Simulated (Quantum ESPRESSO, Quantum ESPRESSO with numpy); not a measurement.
# GaP: band edges against volume, part 3 of 3

How do the gap and the masses of GaP follow its volume? The cell was relaxed beforehand at this level; its volume lies 3.1 % over that of the starting entry.

Quantum ESPRESSO 7.5; DFT PBE, scalar-relativistic, plane waves, PseudoDojo norm-conserving pseudopotentials, table sr-pbe-0.4.1-standard.

So far, gap (eV): step 4 (band edges, V/V0 = 1) 1.57; step 8 (cell volume +2.0 %) 1.41; step 10 (cell volume -4.0 %) 1.58; step 12 (cell volume +4.0 %) 1.25; step 14 (cell volume -6.0 %) 1.54.

## 16. Band edges, V/V0 = 1.06

The input, bands.in:

```
 &control
  verbosity = 'high'
    calculation='bands',
    prefix='x',
    outdir='./tmp',
    pseudo_dir='./pseudo',
 /
 &system
  nbnd = 17
    ibrav=0,
    nat=2,
    ntyp=2,
    ecutwfc=80.0,
    occupations='smearing',
    smearing='gaussian',
    degauss=0.001,
 /
 &electrons
  diago_full_acc = .true.
  diago_thr_init = 1.0d-9
    conv_thr=1.0d-10,
    mixing_beta=0.7,
    electron_maxstep=100,
 /
ATOMIC_SPECIES
 Ga     69.7230  Ga.upf
 P      30.9738  P.upf
CELL_PARAMETERS angstrom
     0.000000000    2.807340989    2.807340989
     2.807340989    0.000000000    2.807340989
     2.807340989    2.807340989    0.000000000
ATOMIC_POSITIONS crystal
 Ga     0.000000000   0.000000000   0.000000000
 P      0.750000000   0.750000000   0.750000000
K_POINTS crystal
 212
   0.000000000  0.000000000  0.000000000 1
   0.000000000  0.003574418  0.003574418 1
   0.003574418  0.000000000  0.003574418 1
   0.003574418  0.003574418  0.000000000 1
   0.002527495  0.002527495  0.005054990 1
  -0.002527495  0.002527495  0.000000000 1
   0.002527495  0.005054990  0.002527495 1
  -0.002527495  0.000000000  0.002527495 1
      [... 204 more points cut here ...]
```

The run is started by

```sh
$ OMP_NUM_THREADS=1 mpirun -n 4 pw.x -nk 4 -in bands.in > bands.out
```

What it wrote:

```text
[banner, memory and clock lines left out]
Program PWSCF v.7.5

     Atomic positions and unit cell read from directory:
     ./tmp/x.save/

     Message from routine setup:
     using ibrav=0 with symmetry is DISCOURAGED, use correct ibrav instead

     G-vector sticks info

     bravais-lattice index     =            0
     lattice parameter (alat)  =       7.5026  a.u.
     unit-cell volume          =     298.6153 (a.u.)^3
     number of atoms/cell      =            2
     number of atomic types    =            2
     number of electrons       =        18.00
[...]
k = 0.0051 0.0000-0.0000 (  3687 PWs)   bands (ev):

    -7.9440  -7.9440  -7.9440  -7.8715  -7.8715  -5.3626   6.4933   6.4961
[...]
18.6775

          k = 0.0000 0.0051-0.0000 (  3687 PWs)   bands (ev):

[...]
18.6774

          k =-0.0000 0.0000 0.0051 (  3687 PWs)   bands (ev):

[...]
18.6775

     [... levels at further points cut ...]
          k = 0.0109-0.0109-0.0109 (  3671 PWs)   bands (ev):

    -7.9441  -7.9439  -7.9439  -7.8715  -7.8715  -5.3600   6.4424   6.4932
     6.4932   7.6401  10.3984  10.4011  10.4011  14.9485  16.0898  16.0898
    18.6607

     XML data file, pseudopotentials, collected wavefunctions
```

The job ended after 35 s (4 MPI ranks of Arm Neoverse V2, shared host; peak memory 0.21 GiB; 2.3 min of CPU time).

Principal masses from central differences at 0.008 and 0.03 1/Å; none where several bands meet, where no mass tensor could be fitted or where the gap at the point is too small for a parabola; 0.04 and 0.08 1/Å away from Γ, extrapolated to zero step, since the plane-wave count jumps with k. Band extrema:

```
      band     point  k1      k2      k3  valleys in the zone  degeneracy  E - E_VBM (eV)  direct gap there (eV)  m1 (m_e)  m2 (m_e)  m3 (m_e)  DOS mass of one valley (m_e)  conductivity mass (m_e)  non-parabolicity (1/eV)
conduction         Γ   0       0       0                    1           1           1.099                  1.099    0.0739    0.0739    0.0739                        0.0739                   0.0739                        1
conduction         L   0     0.5       0                    4           1           1.403                  2.397      0.13      0.13      1.79                         0.311                    0.188                        -
conduction  Γ-X 0.84   0  0.4206  0.4206                    6           1           1.723                  4.014     0.238     0.238      0.97                         0.381                    0.318                        -
   valence         Γ   0       0       0                    1           3               0                  1.099         -         -         -                             -                        -                        -
```

The gap is 1.099 eV, -467 meV against the first member of the series.

## 17. Cell, V/V0 = 0.91

The cell differs from the one that the last finished run ended in (a 3.970 → 3.773 Å, b 3.970 → 3.773 Å, c 3.970 → 3.773 Å).

The input, scf.in:

```
 &control
    calculation='scf',
    prefix='x',
    outdir='./tmp',
    pseudo_dir='./pseudo',
    tprnfor=.true.,
    tstress=.true.,
 /
 &system
    ibrav=0,
    nat=2,
    ntyp=2,
    ecutwfc=80.0,
    occupations='smearing',
    smearing='gaussian',
    degauss=0.001,
 /
 &electrons
    conv_thr=1.0d-10,
    mixing_beta=0.7,
    electron_maxstep=100,
 /
ATOMIC_SPECIES
 Ga     69.7230  Ga.upf
 P      30.9738  P.upf
CELL_PARAMETERS angstrom
     0.000000000    2.668130141    2.668130141
     2.668130141    0.000000000    2.668130141
     2.668130141    2.668130141    0.000000000
ATOMIC_POSITIONS crystal
 Ga     0.000000000   0.000000000   0.000000000
 P      0.750000000   0.750000000   0.750000000
K_POINTS automatic
 8 8 8 0 0 0
```

The run is started by

```sh
$ OMP_NUM_THREADS=1 mpirun -n 4 pw.x -nk 4 -in scf.in > scf.out
```

What it wrote:

```text
[banner, memory and clock lines left out]
Program PWSCF v.7.5

     Message from routine setup:
     using ibrav=0 with symmetry is DISCOURAGED, use correct ibrav instead

     G-vector sticks info

     bravais-lattice index     =            0
     lattice parameter (alat)  =       7.1305  a.u.
     unit-cell volume          =     256.3584 (a.u.)^3
     number of atoms/cell      =            2
     number of atomic types    =            2
[...]
Total force =     0.000000     Total SCF correction =     0.000000

     Computing stress (Cartesian axis) and pressure

          total   stress  (Ry/bohr**3)                   (kbar)     P=       90.10
   0.00061252  -0.00000000  -0.00000000           90.10       -0.00       -0.00
  -0.00000000   0.00061252  -0.00000000           -0.00       90.10       -0.00
  -0.00000000  -0.00000000   0.00061252           -0.00       -0.00       90.10

     XML data file, charge density, pseudopotentials, collected wavefunctions
[key lines of the parts left out:]
!    total energy              =    -166.85083454 Ry
the Fermi energy is     9.8530 ev
convergence has been achieved in   8 iterations
```

Elapsed: 6.2 s, on 4 MPI ranks; peak memory 0.21 GiB.

The pressure is 9.01 GPa.

The run ends at a pressure of 9.01 GPa.

## 18. Band edges, V/V0 = 0.91

The input, bands.in:

```
 &control
  verbosity = 'high'
    calculation='bands',
    prefix='x',
    outdir='./tmp',
    pseudo_dir='./pseudo',
 /
 &system
  nbnd = 17
    ibrav=0,
    nat=2,
    ntyp=2,
    ecutwfc=80.0,
    occupations='smearing',
    smearing='gaussian',
    degauss=0.001,
 /
 &electrons
  diago_full_acc = .true.
  diago_thr_init = 1.0d-9
    conv_thr=1.0d-10,
    mixing_beta=0.7,
    electron_maxstep=100,
 /
ATOMIC_SPECIES
 Ga     69.7230  Ga.upf
 P      30.9738  P.upf
CELL_PARAMETERS angstrom
     0.000000000    2.668130141    2.668130141
     2.668130141    0.000000000    2.668130141
     2.668130141    2.668130141    0.000000000
ATOMIC_POSITIONS crystal
 Ga     0.000000000   0.000000000   0.000000000
 P      0.750000000   0.750000000   0.750000000
K_POINTS crystal
 212
   0.000000000  0.000000000  0.000000000 1
   0.000000000  0.003397169  0.003397169 1
   0.003397169  0.000000000  0.003397169 1
   0.003397169  0.003397169  0.000000000 1
   0.002402161  0.002402161  0.004804322 1
  -0.002402161  0.002402161  0.000000000 1
   0.002402161  0.004804322  0.002402161 1
  -0.002402161  0.000000000  0.002402161 1
      [... 204 more points cut here ...]
```

The run is started by

```sh
$ OMP_NUM_THREADS=1 mpirun -n 4 pw.x -nk 4 -in bands.in > bands.out
```

What it wrote:

```text
[banner, memory and clock lines left out]
Program PWSCF v.7.5

     Atomic positions and unit cell read from directory:
     ./tmp/x.save/

     Message from routine setup:
     using ibrav=0 with symmetry is DISCOURAGED, use correct ibrav instead

     G-vector sticks info

     bravais-lattice index     =            0
     lattice parameter (alat)  =       7.1305  a.u.
     unit-cell volume          =     256.3584 (a.u.)^3
     number of atoms/cell      =            2
     number of atomic types    =            2
     number of electrons       =        18.00
[...]
k = 0.0048-0.0000 0.0000 (  3119 PWs)   bands (ev):

    -6.2122  -6.2121  -6.2121  -6.0932  -6.0931  -4.5115   8.4760   8.4771
[...]
21.1286

          k =-0.0000 0.0048 0.0000 (  3119 PWs)   bands (ev):

[...]
21.1286

          k = 0.0000-0.0000 0.0048 (  3119 PWs)   bands (ev):

[...]
21.1286

     [... levels at further points cut ...]
          k = 0.0104-0.0104-0.0104 (  3119 PWs)   bands (ev):

    -6.2124  -6.2121  -6.2121  -6.0932  -6.0932  -4.5086   8.4412   8.4737
     8.4737  10.8524  12.3514  12.3526  12.3526  17.5893  18.2734  18.2734
    21.1119

     XML data file, pseudopotentials, collected wavefunctions
```

Elapsed: 31 s, on 4 MPI ranks; peak memory 0.21 GiB; 2.1 min of CPU time.

Principal masses from central differences at 0.008 and 0.03 1/Å; none where several bands meet, where no mass tensor could be fitted or where the gap at the point is too small for a parabola; 0.04 and 0.08 1/Å away from Γ, extrapolated to zero step, since the plane-wave count jumps with k. Band extrema:

```
      band     point  k1      k2      k3  valleys in the zone  degeneracy  E - E_VBM (eV)  direct gap there (eV)  m1 (m_e)  m2 (m_e)  m3 (m_e)  DOS mass of one valley (m_e)  conductivity mass (m_e)  non-parabolicity (1/eV)
conduction         Γ   0       0       0                    1           1            2.35                   2.35     0.138     0.138     0.138                         0.138                    0.138                        -
conduction         L   0     0.5       0                    4           1           1.865                  3.078      0.14      0.14      1.84                          0.33                    0.202                        -
conduction  Γ-X 0.86   0  0.4315  0.4315                    6           1           1.474                    4.3     0.224     0.224      1.17                         0.389                    0.307                        -
   valence         Γ   0       0       0                    1           3               0                   2.35         -         -         -                             -                        -                        -
```

The gap is 1.474 eV, -92 meV against the first member of the series.

## 19. Cell, V/V0 = 0.88

The cell differs from the one that the last finished run ended in (a 3.773 → 3.731 Å, b 3.773 → 3.731 Å, c 3.773 → 3.731 Å).

Changes to scf.in since step 17:

```diff
@@ -26,5 +26,5 @@
 CELL_PARAMETERS angstrom
-     0.000000000    2.668130141    2.668130141
-     2.668130141    0.000000000    2.668130141
-     2.668130141    2.668130141    0.000000000
+     0.000000000    2.638481797    2.638481797
+     2.638481797    0.000000000    2.638481797
+     2.638481797    2.638481797    0.000000000
 ATOMIC_POSITIONS crystal
```

The run is started by

```sh
$ OMP_NUM_THREADS=1 mpirun -n 4 pw.x -nk 4 -in scf.in > scf.out
```

What it wrote:

```text
[banner, memory and clock lines left out]
Program PWSCF v.7.5

     Message from routine setup:
     using ibrav=0 with symmetry is DISCOURAGED, use correct ibrav instead

     G-vector sticks info

     bravais-lattice index     =            0
     lattice parameter (alat)  =       7.0513  a.u.
     unit-cell volume          =     247.9071 (a.u.)^3
     number of atoms/cell      =            2
     number of atomic types    =            2
[...]
Total force =     0.000000     Total SCF correction =     0.000000

     Computing stress (Cartesian axis) and pressure

          total   stress  (Ry/bohr**3)                   (kbar)     P=      131.31
   0.00089260  -0.00000000  -0.00000000          131.31       -0.00       -0.00
  -0.00000000   0.00089260  -0.00000000           -0.00      131.31       -0.00
  -0.00000000  -0.00000000   0.00089260           -0.00       -0.00      131.31

     XML data file, charge density, pseudopotentials, collected wavefunctions
[key lines of the parts left out:]
!    total energy              =    -166.84448499 Ry
the Fermi energy is     9.6221 ev
convergence has been achieved in   8 iterations
```

It took 6 s on 4 MPI ranks; peak memory 0.21 GiB.

The pressure is 13.13 GPa.

The run ends at a pressure of 13.13 GPa.

## 20. Band edges, V/V0 = 0.88

The input, bands.in:

```
 &control
  verbosity = 'high'
    calculation='bands',
    prefix='x',
    outdir='./tmp',
    pseudo_dir='./pseudo',
 /
 &system
  nbnd = 17
    ibrav=0,
    nat=2,
    ntyp=2,
    ecutwfc=80.0,
    occupations='smearing',
    smearing='gaussian',
    degauss=0.001,
 /
 &electrons
  diago_full_acc = .true.
  diago_thr_init = 1.0d-9
    conv_thr=1.0d-10,
    mixing_beta=0.7,
    electron_maxstep=100,
 /
ATOMIC_SPECIES
 Ga     69.7230  Ga.upf
 P      30.9738  P.upf
CELL_PARAMETERS angstrom
     0.000000000    2.638481797    2.638481797
     2.638481797    0.000000000    2.638481797
     2.638481797    2.638481797    0.000000000
ATOMIC_POSITIONS crystal
 Ga     0.000000000   0.000000000   0.000000000
 P      0.750000000   0.750000000   0.750000000
K_POINTS crystal
 212
   0.000000000  0.000000000  0.000000000 1
   0.000000000  0.003359419  0.003359419 1
   0.003359419  0.000000000  0.003359419 1
   0.003359419  0.003359419  0.000000000 1
   0.002375468  0.002375468  0.004750936 1
  -0.002375468  0.002375468  0.000000000 1
   0.002375468  0.004750936  0.002375468 1
  -0.002375468  0.000000000  0.002375468 1
      [... 204 more points cut here ...]
```

The run is started by

```sh
$ OMP_NUM_THREADS=1 mpirun -n 4 pw.x -nk 4 -in bands.in > bands.out
```

What it wrote:

```text
[banner, memory and clock lines left out]
Program PWSCF v.7.5

     Atomic positions and unit cell read from directory:
     ./tmp/x.save/

     Message from routine setup:
     using ibrav=0 with symmetry is DISCOURAGED, use correct ibrav instead

     G-vector sticks info

     bravais-lattice index     =            0
     lattice parameter (alat)  =       7.0513  a.u.
     unit-cell volume          =     247.9071 (a.u.)^3
     number of atoms/cell      =            2
     number of atomic types    =            2
     number of electrons       =        18.00
[...]
k = 0.0048 0.0000-0.0000 (  2975 PWs)   bands (ev):

    -5.8122  -5.8121  -5.8121  -5.6803  -5.6803  -4.3087   8.9568   8.9577
[...]
21.7086

          k = 0.0000 0.0048-0.0000 (  2975 PWs)   bands (ev):

[...]
21.7086

          k =-0.0000 0.0000 0.0048 (  2975 PWs)   bands (ev):

[...]
21.7086

     [... levels at further points cut ...]
          k = 0.0103-0.0103-0.0103 (  2975 PWs)   bands (ev):

    -5.8125  -5.8121  -5.8121  -5.6803  -5.6803  -4.3057   8.9233   8.9542
     8.9542  11.6162  12.8144  12.8152  12.8152  18.2244  18.7930  18.7930
    21.6920

     XML data file, pseudopotentials, collected wavefunctions
```

Elapsed: 32 s, on 4 MPI ranks; peak memory 0.21 GiB.

Principal masses from central differences at 0.008 and 0.03 1/Å; none where several bands meet, where no mass tensor could be fitted or where the gap at the point is too small for a parabola; 0.04 and 0.08 1/Å away from Γ, extrapolated to zero step, since the plane-wave count jumps with k. Band extrema:

```
      band     point  k1      k2      k3  valleys in the zone  degeneracy  E - E_VBM (eV)  direct gap there (eV)  m1 (m_e)  m2 (m_e)  m3 (m_e)  DOS mass of one valley (m_e)  conductivity mass (m_e)  non-parabolicity (1/eV)
conduction         Γ   0       0       0                    1           1           2.636                  2.636     0.152     0.152     0.152                         0.152                    0.152                        -
conduction         L   0     0.5       0                    4           1           1.967                  3.234     0.142     0.142      1.88                         0.336                    0.205                        -
conduction  Γ-X 0.87   0  0.4349  0.4349                    6           1           1.402                  4.362     0.222     0.222      1.26                         0.396                    0.306                        -
   valence         Γ   0       0       0                    1           3               0                  2.636         -         -         -                             -                        -                        -
```

The gap is 1.402 eV, -164 meV against the first member of the series.

## 21. The series

This step: DFT PBE, scalar-relativistic, plane waves, PseudoDojo norm-conserving pseudopotentials, table sr-pbe-0.4.1-standard (Quantum ESPRESSO with numpy post-processing).

Volume imposed; symmetry fixes shape and sites; hole masses are thermal values and scatter by a few per cent. Series, by row:

```
V/V0  strain of the first free axis  strain of the second free axis  pressure (GPa)  volume (Å³/atom)  gap (eV)  VBM       CBM  electron conductivity mass (m_e)  hole conductivity mass (m_e)
0.88                              -                               -           13.13             18.37     1.402    Γ  Γ-X 0.87                             0.306                         0.413
0.91                              -                               -            9.01             18.99     1.474    Γ  Γ-X 0.86                             0.307                         0.426
0.94                              -                               -            5.51             19.62     1.538    Γ  Γ-X 0.86                             0.308                         0.441
0.96                              -                               -            3.49             20.04     1.576    Γ  Γ-X 0.85                             0.309                          0.45
0.98                              -                               -            1.67             20.45     1.611    Γ  Γ-X 0.85                             0.311                          0.46
   1                              -                               -            0.04             20.87     1.566    Γ         Γ                            0.0997                         0.468
1.02                              -                               -           -1.41             21.29     1.406    Γ         Γ                            0.0911                         0.478
1.04                              -                               -           -2.72             21.71      1.25    Γ         Γ                            0.0825                          0.52
1.06                              -                               -           -3.88             22.12     1.099    Γ         Γ                            0.0739                         0.531
```

## 22. Results

```json
{"V/V0 = 0.88": "gap 1.402 eV, electron conductivity mass 0.306 mₑ, pressure 13.1 GPa", "V/V0 = 0.91": "gap 1.474 eV, electron conductivity mass 0.307 mₑ, pressure 9.0 GPa", "V/V0 = 0.94": "gap 1.538 eV, electron conductivity mass 0.308 mₑ, pressure 5.5 GPa", "V/V0 = 0.96": "gap 1.576 eV, electron conductivity mass 0.309 mₑ, pressure 3.5 GPa", "V/V0 = 0.98": "gap 1.611 eV, electron conductivity mass 0.311 mₑ, pressure 1.7 GPa", "V/V0 = 1": "gap 1.566 eV, electron conductivity mass 0.0997 mₑ, pressure 0.0 GPa", "V/V0 = 1.02": "gap 1.406 eV, electron conductivity mass 0.0911 mₑ, pressure -1.4 GPa", "V/V0 = 1.04": "gap 1.250 eV, electron conductivity mass 0.0825 mₑ, pressure -2.7 GPa", "V/V0 = 1.06": "gap 1.099 eV, electron conductivity mass 0.0739 mₑ, pressure -3.9 GPa"}
```

What this shows: A parabola through the 4 volumes nearest rest with the conduction minimum at Γ gives dE_g/dlnV = -8.14 eV at V/V0 = 1, and the pressures give a bulk modulus of 77 GPa there, so the gap moves by 106 meV/GPa. The structure type is kept, and no dislocations or phase changes relieve the strain. Masses in the series are curvatures where the edge is a single band and thermal averages where it is degenerate or crowded, so they are not all alike in kind. Semilocal functionals usually give gaps that are too small, and light masses that are too light along with them. Spin–orbit coupling is left out, which can shift and split bands of the heavier elements.

[Launcher and loader lines and one remark on files are left out of these logs.]

[Logs are printed without paths, hosts, clocks, repeated set-up lines and the standing remarks that a program may print on its own settings, such as how far it seeks lower states.]

[Hosts, paths, dates, database ids (printed as entryN), source tags and the programs' standing remarks are cut or masked in the printed files.]
